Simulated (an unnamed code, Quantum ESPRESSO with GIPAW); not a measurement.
# How far relaxation moves the shieldings of K3YF6, part 2 of 2

Aim: relax the atoms of K3YF6 and see how far that moves its NMR shieldings.

DFT, PBEsol, plane-wave PAW, default files, scalar-relativistic, relaxation.

So far: The structure; A first single point.

**3. Relaxation**

The atoms that the input leaves free are moved downhill until their forces fall under the threshold; the cell stays fixed.

File input.yaml:

```yaml
crystal:
  lattice:
    - [6.2823363182, 0.0, 0.0]
    - [0.0, 6.56705088, 0.0]
    - [-6.0544918265, 0.0, 8.9185205542]
  atoms:
    - { symbol: "Y", position: [0.0, 0.0, 0.0] }
    - { symbol: "Y", position: [0.0, 0.5, 0.5] }
    - { symbol: K, position: [0.5, 0.5, 0.0] }
    - { symbol: K, position: [0.5, 0.0, 0.5] }
    - { symbol: K, position: [0.27629635, 0.44368248, 0.25685009] }
    - { symbol: K, position: [0.72370365, 0.94368248, 0.24314991] }
    - { symbol: K, position: [0.72370365, 0.55631752, 0.74314991] }
    - { symbol: K, position: [0.27629635, 0.05631752, 0.75685009] }
    - { symbol: F, position: [0.66954886, 0.82244714, 0.95011677] }
    - { symbol: F, position: [0.33045114, 0.32244714, 0.54988323] }
    - { symbol: F, position: [0.33045114, 0.17755286, 0.04988323] }
    - { symbol: F, position: [0.66954886, 0.67755286, 0.45011677] }
    - { symbol: F, position: [0.75202756, 0.23181329, 0.42350028] }
    - { symbol: F, position: [0.24797244, 0.73181329, 0.07649972] }
    - { symbol: F, position: [0.24797244, 0.76818671, 0.57649972] }
    - { symbol: F, position: [0.75202756, 0.26818671, 0.92350028] }
    - { symbol: F, position: [0.10556669, 0.43663672, 0.72587554] }
    - { symbol: F, position: [0.89443331, 0.93663672, 0.77412446] }
    - { symbol: F, position: [0.89443331, 0.56336328, 0.27412446] }
    - { symbol: F, position: [0.10556669, 0.06336328, 0.22587554] }
kpoints:
  mp_grid: { grid: [3, 3, 2] }
scf:
  occupations: { method: fixed }
hamiltonian:
  xc: pbesol
relax:
  f_tol: 0.015
  max_steps: 80
output:
  forces: true
```

Started as:

```console
$ dft run input.yaml --threads 8 --pin off --max-ram 16384MiB --backend cpu --events-out ev --progress --plain --runs-dir out
```

Numbers of over 12 decimals in the logs are rounded to 6 here.

The log of the run:

```text
[...]
Crystal: 20 atoms, lattice volume = 367.946 Å³
Basis set: ecut = 420 eV, 7197 PW (Γ), exchange–correlation on 90×90×150 points (8 copies of the dense FFT grid, shifted against one another)
Bands: 100, of which v1, the nominal top of the filled ones, is band 80 counted from 1 (79 counted from 0)
Symmetry: 4 space group operations
[...]
k-points: 8 of 18
[...]
SCF iter   1: F=—  HF=-26324.805865 eV  |F-HF|=—  |Δ(HF+E_count)|=         —  Δρ=1.09e-2  dr2=2.73e-1  ethr=1.77e-3  ⟨swp⟩=5.0  Hψ=2372  notcnv=0  defer=110
[...]
SCF iter   6: F=-26324.734415 eV  HF=-26324.734415 eV  |F-HF|=3.22e-7  |Δ(HF+E_count)|=   9.11e-7  Δρ=1.70e-5  dr2=6.96e-7  ethr=3.52e-9  ⟨swp⟩=4.0  Hψ=2382  notcnv=0
SCF 1 converged in 6 iterations: F = -26324.734415 eV  dr2 = 6.96e-7
[...]
relax step   1: F+E_penalty+E_count = -26324.73441508 eV  Δ(F+E_penalty+E_count) = +0.000e0 eV  max|allowed force component| = 1.109e-1 eV/Å  Δτ_max = 0.0000 Å  (6 SCF iters, dr2 threshold 5.63e-6 eV, accepted)
[...]
relax step   2: F+E_penalty+E_count = -26324.74008077 eV  Δ(F+E_penalty+E_count) = -5.666e-3 eV  max|allowed force component| = 4.143e-2 eV/Å  Δτ_max = 0.0293 Å  (6 SCF iters, dr2 threshold 7.68e-7 eV, accepted)
[...]
relax step   3: F+E_penalty+E_count = -26324.74145442 eV  Δ(F+E_penalty+E_count) = -1.374e-3 eV  max|allowed force component| = 7.589e-3 eV/Å  Δτ_max = 0.0113 Å  (6 SCF iters, accepted)
SCF converged after 6 iterations
Free energy (F): -26324.741454 eV
[...]
Internal energy: -26324.741454 eV  (E = F + TS)
E sigma→0 (E₀):  -26324.741454 eV
Fermi energy:    0.922671 eV
[...]
--- Forces (eV/Å), atoms counted from 1 ---
  atom   1  Y      0.00000000    -0.00000000     0.00000000
  atom   2  Y      0.00000000     0.00000000     0.00000000
  atom   3  K      0.00000000     0.00000000     0.00000000
  atom   4  K     -0.00000000     0.00000000     0.00000000
  atom   5  K     -0.00011830     0.00003616     0.00464875
  atom   6  K      0.00011830     0.00003616    -0.00464875
  atom   7  K      0.00011830    -0.00003616    -0.00464875
  atom   8  K     -0.00011830    -0.00003616     0.00464875
  atom   9  F     -0.00367159    -0.00758886     0.00196823
  atom  10  F      0.00367159    -0.00758886    -0.00196823
  atom  11  F      0.00367159     0.00758886    -0.00196823
  atom  12  F     -0.00367159     0.00758886     0.00196823
  atom  13  F     -0.00207720    -0.00585285    -0.00738987
  atom  14  F      0.00207720    -0.00585285     0.00738987
  atom  15  F      0.00207720     0.00585285     0.00738987
  atom  16  F     -0.00207720     0.00585285    -0.00738987
  atom  17  F     -0.00400198    -0.00285936     0.00381948
  atom  18  F      0.00400198    -0.00285936    -0.00381948
  atom  19  F      0.00400198     0.00285936    -0.00381948
  atom  20  F     -0.00400198     0.00285936     0.00381948
  max |Σ_I F_I| component: 8.67e-19 eV/Å
--- Relaxed structure (3 steps of the walk, 3 accepted, 0 SCFs on fresh bases) ---
  F+E_penalty+E_count = -26324.74145442 eV   max|allowed force component| = 7.589e-3 eV/Å
  atoms:
    - { symbol: Y, position: [0, 0, 0] }
    - { symbol: Y, position: [0.0, 0.5, 0.5] }
    - { symbol: K, position: [0.5, 0.5, 0] }
    - { symbol: K, position: [0.5, 0, 0.5] }
    - { symbol: K, position: [0.276745, 0.446324, 0.257810] }
    - { symbol: K, position: [0.723255, 0.946324, 0.242190] }
    - { symbol: K, position: [0.723255, 0.553676, 0.742190] }
    - { symbol: K, position: [0.276745, 0.053676, 0.757810] }
    - { symbol: F, position: [0.671366, 0.822436, 0.950406] }
    - { symbol: F, position: [0.328634, 0.322436, 0.549594] }
    - { symbol: F, position: [0.328634, 0.177564, 0.049594] }
    - { symbol: F, position: [0.671366, 0.677564, 0.450406] }
    - { symbol: F, position: [0.751905, 0.233435, 0.422931] }
    - { symbol: F, position: [0.248095, 0.733435, 0.077069] }
    - { symbol: F, position: [0.248095, 0.766565, 0.577069] }
    - { symbol: F, position: [0.751905, 0.266565, 0.922931] }
    - { symbol: F, position: [0.104368, 0.435319, 0.724674] }
    - { symbol: F, position: [0.895632, 0.935319, 0.775326] }
    - { symbol: F, position: [0.895632, 0.564681, 0.275326] }
    - { symbol: F, position: [0.104368, 0.064681, 0.224674] }
```

The job ended after 5.1 s (8 threads of Arm Neoverse V2, shared host; peak memory 1.5 GiB; 35 s of CPU time).

Relaxation path:

| step | energy less that of the first step (eV) | largest force component (eV/Å) |
| --- | --- | --- |
| 1 | 0.0000 | 0.1109 |
| 2 | -0.0057 | 0.0414 |
| 3 | -0.0070 | 0.0076 |

The run keeps the 4 symmetry operations that it works with, so distortions that break them were not tested.

The atoms that moved most (Å):

| atom | dx | dy | dz | length |
| --- | --- | --- | --- | --- |
| K6 | 0.003 | 0.017 | -0.009 | 0.020 |
| K8 | -0.003 | -0.017 | 0.009 | 0.020 |
| K7 | 0.003 | -0.017 | -0.009 | 0.020 |
| K5 | -0.003 | 0.017 | 0.009 | 0.020 |
| F19 | 0.000 | 0.009 | 0.011 | 0.014 |
| F17 | 0.000 | -0.009 | -0.011 | 0.014 |
| F20 | 0.000 | 0.009 | -0.011 | 0.014 |
| F18 | 0.000 | -0.009 | 0.011 | 0.014 |

Final coordinates:

```xyz
20
Lattice="6.2823 0.0000 0.0000 0.0000 6.5671 0.0000 -6.0545 0.0000 8.9185" Properties=species:S:1:pos:R:3 pbc="T T T"
Y     0.0000    0.0000    0.0000
Y    -3.0272    3.2835    4.4593
K     3.1412    3.2835    0.0000
K     0.1139    0.0000    4.4593
K     0.1777    2.9310    2.2993
K     3.0774    6.2146    2.1600
K     0.0501    3.6360    6.6192
K    -2.8496    0.3525    6.7585
F    -1.5365    5.4010    8.4762
F    -1.2629    2.1175    4.9016
F     1.7643    1.1661    0.4423
F     1.4908    4.4496    4.0170
F     2.1631    1.5330    3.7719
F     1.0920    4.8165    0.6873
F    -1.9352    5.0341    5.1466
F    -0.8642    1.7505    8.2312
F    -3.7319    2.8588    6.4630
F     0.9325    6.1423    6.9148
F     3.9597    3.7083    2.4555
F    -0.7046    0.4248    2.0038
```

The relaxation ends 0.4 meV an atom lower, with a largest force component of 0.0076 eV/Å.

**4. Shieldings on the relaxed structure**

The current that a uniform magnetic field induces gives the shielding at each nucleus.

pw.x and gipaw.x (a patched development version of Quantum ESPRESSO), PBEsol, 55 Ry, mesh 3×2×2.

File nmr.in:

```
&inputgipaw
  job = 'nmr'
  prefix = 'x'
  tmp_dir = './tmp/'
  restart_mode = 'from_scratch'
  verbosity = 'low'
  q_gipaw = 0.01
  spline_ps = .true.
  conv_threshold = 1.0d-14
  use_nmr_macroscopic_shape = .false.
  pawproj(1) = .true.
  pawproj(2) = .true.
  pawproj(3) = .true.
/
```

Started as:

```console
$ mpirun -np 8 gipaw.x -in nmr.in > nmr.out
```

The log of the run:

```text
[a note of our patched build left out]

     Parallelizing q-star over 1 images

     IMPORTANT: XC functional enforced from input :
     Exchange-correlation= PBESOL
                           (   1   4  10   8   0   0   0)
     Any further DFT definition will be discarded
     Please, verify this is what you really want

     Check: negative core charge=   -0.000003
     scalapack distributed-memory algorithm (size of sub-group:  2*  2 procs)
[...]
projs nearly linearly dependent: l=0  n1,n2= 1, 2  s=  0.99281050
[...]
projs nearly linearly dependent: l=0  n1,n2= 1, 2  s=  0.99583929
[...]
alpha_pv=     75.3390 eV

     spline_ps is .false., expect some extrapolation errors

     q-space interpolation up to    66.00 Rydberg

     GIPAW job: nmr
     NMR macroscopic correction: no
[...]
Computing the magnetic susceptibility     isolve=0    ethr=  0.1000E-13
     Starting from scratch
     k-point #    1 of     8      pool #  1
[...]
Atom 11  F   pos: (  0.280839  0.185611  0.070405)  Total sigma:         195.14
[...]
Atom 12  F   pos: (  0.237295  0.708271  0.639404)  Total sigma:         195.14
[...]
Atom 13  F   pos: (  0.344312  0.244014  0.600401)  Total sigma:         204.40
[...]
F      13    anisotropy:    222.70    eta:    0.1478
[...]
Atom 14  F   pos: (  0.173821  0.766674  0.109408)  Total sigma:         204.40
[...]
Atom 15  F   pos: ( -0.308045  0.801305  0.819218)  Total sigma:         204.40
[...]
Atom 16  F   pos: ( -0.137554  0.278645  1.310210)  Total sigma:         204.40
[...]
Atom 17  F   pos: ( -0.594023  0.455047  1.028760)  Total sigma:         192.50
[...]
F      17    anisotropy:    202.37    eta:    0.2694
[...]
Atom 18  F   pos: (  0.148424  0.977707  1.100668)  Total sigma:         192.50
[...]
Atom 19  F   pos: (  0.630290  0.590273  0.390858)  Total sigma:         192.50
[...]
Atom 20  F   pos: ( -0.112157  0.067613  0.318951)  Total sigma:         192.50
[...]
```

Hardware: 8 MPI ranks.

Before and after:

| site | atom no. | mean bond before (Å) | after (Å) | σ_iso before (ppm) | after (ppm) |
| --- | --- | --- | --- | --- | --- |
| Y | 1 | 2.175 | 2.167 | 2486.2 | 2480.1 |
| K(1) | 3 | 2.604 | 2.612 | 1181.9 | 1184.0 |
| K(2) | 5 | 2.788 | 2.788 | 1201.0 | 1201.2 |
| F(1) | 9 | 2.693 | 2.693 | 194.7 | 195.1 |
| F(2) | 13 | 2.577 | 2.577 | 203.8 | 204.4 |
| F(3) | 17 | 2.520 | 2.521 | 191.5 | 192.5 |

**5. Summary of results**

| Item | Value |
| --- | --- |
| σ_iso of Y | 2480.1 ppm |
| σ_iso of K(1) | 1184.0 ppm |
| σ_iso of K(2) | 1201.2 ppm |
| σ_iso of F(1) | 195.1 ppm |
| σ_iso of F(2) | 204.4 ppm |
| σ_iso of F(3) | 192.5 ppm |

What this shows: The largest change of shielding is -6.1 ppm, on Y. The largest move of an atom is 0.020 Å in the cell's frame. The scalar-relativistic files are used with non-relativistic response operators, which weighs most on the heavy atoms' own shieldings. This build of gipaw.x prints that it is not audited and that its numbers are no references by themselves. The session's other runs are not shown; 0 of its 10 runs failed.

[Banner, clock, file and message-heading lines were taken out of the pw.x and gipaw.x logs.]

[Logs are printed without paths, hosts, clocks, repeated set-up lines and the standing remarks that a program may print on its own settings, such as how far it seeks lower states.]

[Hosts, paths, dates, database ids (printed as entryN), source tags and the programs' standing remarks are cut or masked in the printed files.]

[This study's Quantum ESPRESSO runs used a patched development version (8.0dev).]
